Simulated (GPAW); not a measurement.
**Al: plasmons and their dispersion**

Aim: the loss function of Al against energy and momentum transfer, as electron energy-loss or inelastic X-ray scattering sees it.

Program: GPAW 26.7.0. Level of theory: DFT, LDA, plane-wave PAW (GPAW data sets), scalar-relativistic, RPA, finite momentum transfer. Results are calculated unless marked as measured.

### Step 1. Starting point

The structure is cubic, space group Fm-3m (No. 225). Conventional cell: a = 4.050 Å, b = 4.050 Å, c = 4.050 Å, α = 90.00°, β = 90.00°, γ = 90.00°. Nearest to Al lie 12 Al at 2.86 Å.

As a file:

```
Al
1.0
     0.00000    2.02481    2.02481
     2.02481    0.00000    2.02481
     2.02481    2.02481    0.00000
Al
1
Direct
  0.00000 0.00000 0.00000
```

### Step 2. Bands for the response

At the fixed density, many empty bands are solved on the mesh of the response, since the spectrum sums over them.

This step: DFT, LDA, plane-wave PAW (GPAW data sets), scalar-relativistic, bands at fixed density (GPAW 26.7.0).

nscf.py

```python
from ase.dft.bandgap import bandgap
from gpaw import GPAW, FermiDirac

calc = GPAW('gs.gpw').fixed_density(kpts={'size': (15, 15, 15), 'gamma': True}, nbands=24, convergence={'bands': 18},
                                    occupations=FermiDirac(0.05), txt='nscf.txt')
print('gap (eV)', bandgap(calc, output=None)[0])
print('direct gap (eV)', bandgap(calc, direct=True, output=None)[0])
print('top band over the Fermi level (eV)', min(calc.get_eigenvalues(kpt=k)[17] for k in range(len(calc.get_ibz_k_points()))) - calc.get_fermi_level())
calc.write('full.gpw', mode='all')
```

Launch:

```sh
$ OMP_NUM_THREADS=1 python nscf.py
```

Numbers of over 12 decimals in the logs are rounded to 6 here.

The log of the run:

```text
Diagonalizing LCAO Hamiltonian
Converting LCAO to pw mode
convergence criteria:
- Maximum integral of absolute [eigenst]ate change: 4e-08 eV^2 / valence electron
maximum number of iterations: 150

SCF iterations
|iter     |      energy | eigst |  dens |
|iter:   1||             | +3.93 |       |
|iter:   2||             | +2.08 |       |
|iter:   3||             | -0.62 |       |
|iter:   4||             | -2.51 |       |
|iter:   5||             | -4.66 |       |
|iter:   6||             | -6.13 |       |
|iter:   7||             | -7.06 |       |
|iter:   8||             | -7.91c|       |
SCF steps: 8
  __  _  _
 | _ |_)|_||  |
 |__||  | ||/\| - 26.7.0

Versions:
  Python: 3.12.14
  ASE:    3.29.0
  Numpy:  2.5.5
  Scipy:  1.18.1
  Libxc:  7.0.0

Input parameters:
  mode=PW(ecut=500.0),
  convergence={'bands': 18},
  gpts=array([15, 15, 15]),
  kpts=MonkhorstPack(size=(15, 15, 15), gamma=True),
  maxiter=150,
  nbands=24,
  occupations=Occupations(name='fermi-dirac', width=0.05, fixmagmom=False),
  parallel={},
  xc=XC(name='LDA')

--- standard output ---
gap (eV) 0.0
direct gap (eV) 0.0
top band over the Fermi level (eV) 42.252671
```

It took 17 s on 1 thread of Arm Neoverse V1, shared host; peak memory 0.15 GiB.

### Step 3. Loss at finite momentum

The inverse dielectric function at finite momentum is what electrons and inelastic X-rays measure.

This step: DFT, LDA, plane-wave PAW (GPAW data sets), scalar-relativistic, RPA, finite momentum transfer (GPAW 26.7.0).

eels.py

```python
import numpy as np
from gpaw.response.df import DielectricFunction

df = DielectricFunction('full.gpw', frequencies={'type': 'nonlinear', 'domega0': 0.03, 'omega2': 8},
                        ecut=50,
                        eta=0.15,
                        nbands=18,
                        txt='df.txt')
for i, q_c in enumerate([[0.0666666667, 0.0000000000, 0.0000000000], [0.1333333333, 0.0000000000, 0.0000000000], [0.2000000000, 0.0000000000, 0.0000000000], [0.2666666667, 0.0000000000, 0.0000000000], [0.3333333333, 0.0000000000, 0.0000000000], [0.4000000000, 0.0000000000, 0.0000000000]]):
    df.get_eels_spectrum(xc='RPA', q_c=np.array(q_c), filename=f'eels_{i}.csv')
```

Launch:

```sh
$ OMP_NUM_THREADS=1 python eels.py
```

The log of the run:

```text
Using integrator: PointIntegrator
NonLinearFrequencyDescriptor(from 0.000 to 63.696 eV, 495 points)
Nonperiodic BCs:  [False False False]
Using integrator: PointIntegrator
NonLinearFrequencyDescriptor(from 0.000 to 63.696 eV, 495 points)
Nonperiodic BCs:  [False False False]
Using integrator: PointIntegrator

Calculating chi0 body with:
    Ground state adapter containing:
    Number of spins: 1
    Number of kpoints: 3375
    Number of irreducible kpoints: 120
    Number of completely occupied states: 1
    Number of partially occupied states: 3

    Linear response parametrization:
    q_c: [0.0666666667, 0.0, 0.0]
    Number of frequency points: 495
    Planewave cutoff: 50.0
    Number of bands: 18
    Number of planewaves: 15
    Broadening (eta): 0.15

Integrating chi0 body.

Symmetries of q_c:
    Direct symmetries (Uq -> q): 6
    Indirect symmetries (TUq -> q): 0
In total 6 allowed symmetries.

680 groups of equivalent kpoints. 79.851852% reduction.

Integral kind: spectral function
```

Wall time 28 s (1 thread); peak memory 0.16 GiB.

Read-outs, printed or worked out from the files:

```
centre of weight of the strongest loss peak in the window : 15.13 eV
```

The loss function −Im 1/ε(q,E) has structure finer than the step of the table below, so its rows give means over 2 eV, whole bins alone (the curve runs from 0 to 36 eV). Peaks (eV: height): q = 0.18 Å⁻¹ 15.1: 18.8; q = 0.36 Å⁻¹ 15.4: 19.1; q = 0.54 Å⁻¹ 15.9: 15.9; q = 0.72 Å⁻¹ 16.6: 15.6; q = 0.90 Å⁻¹ 17.8: 11.0.

The momentum lies along (-0.58, 0.58, 0.58); sum at mesh points, not converged in k. The loss function −Im 1/ε(q,E) by energy loss; means over each step:

```tsv
energy loss (eV)	q = 0.18 Å⁻¹	q = 0.36 Å⁻¹	q = 0.54 Å⁻¹	q = 0.72 Å⁻¹	q = 0.90 Å⁻¹	q = 1.07 Å⁻¹
2	0.00951	0.0206	0.0276	0.0342	0.0384	0.0388
4	0.0141	0.0269	0.0525	0.0656	0.0742	0.0821
6	0.0242	0.0233	0.0583	0.0933	0.116	0.128
8	0.0411	0.0367	0.0385	0.113	0.156	0.178
10	0.0846	0.0728	0.0671	0.101	0.208	0.246
12	0.249	0.219	0.191	0.148	0.224	0.322
14	3.78	1.88	0.928	0.486	0.333	0.400
16	6.65	8.18	8.38	6.56	1.71	0.794
18	0.379	0.530	0.846	2.42	6.20	3.41
20	0.141	0.152	0.202	0.308	0.677	3.30
22	0.0718	0.0818	0.0963	0.136	0.202	0.411
24	0.0509	0.0542	0.0637	0.0782	0.109	0.178
26	0.0349	0.0398	0.0460	0.0556	0.0701	0.0925
28	0.0293	0.0321	0.0380	0.0404	0.0436	0.0520
30	0.0267	0.0258	0.0237	0.0249	0.0290	0.0371
32	0.0202	0.0196	0.0199	0.0205	0.0209	0.0276
34	0.0178	0.0191	0.0192	0.0192	0.0213	0.0242
```

### Step 4. Results

* centre of weight of the strongest loss peak in the window (loss at finite momentum, q = 0.18 per Å): 15.1 eV

**Reading.** At q = 0.18 Å⁻¹ the loss function has distinct maxima near 15.1 eV. Loss at finite momentum: the centre of weight of the main loss peak, taken over the points above half height, moves from 15.1 eV at q = 0.18 Å⁻¹ to 19.0 eV at 1.07 Å⁻¹. Heights and fine structure depend on the k-mesh and the broadening typed. The window ends at 36 eV, and stronger loss can lie above it. 

[Machine, clock and banner lines and Python warnings are left out of the logs.]

[Logs are printed without paths, hosts, clocks, repeated set-up lines and the standing remarks that a program may print on its own settings, such as how far it seeks lower states.]

[Hosts, paths, dates, database ids (printed as entryN), source tags and the programs' standing remarks are cut or masked in the printed files.]
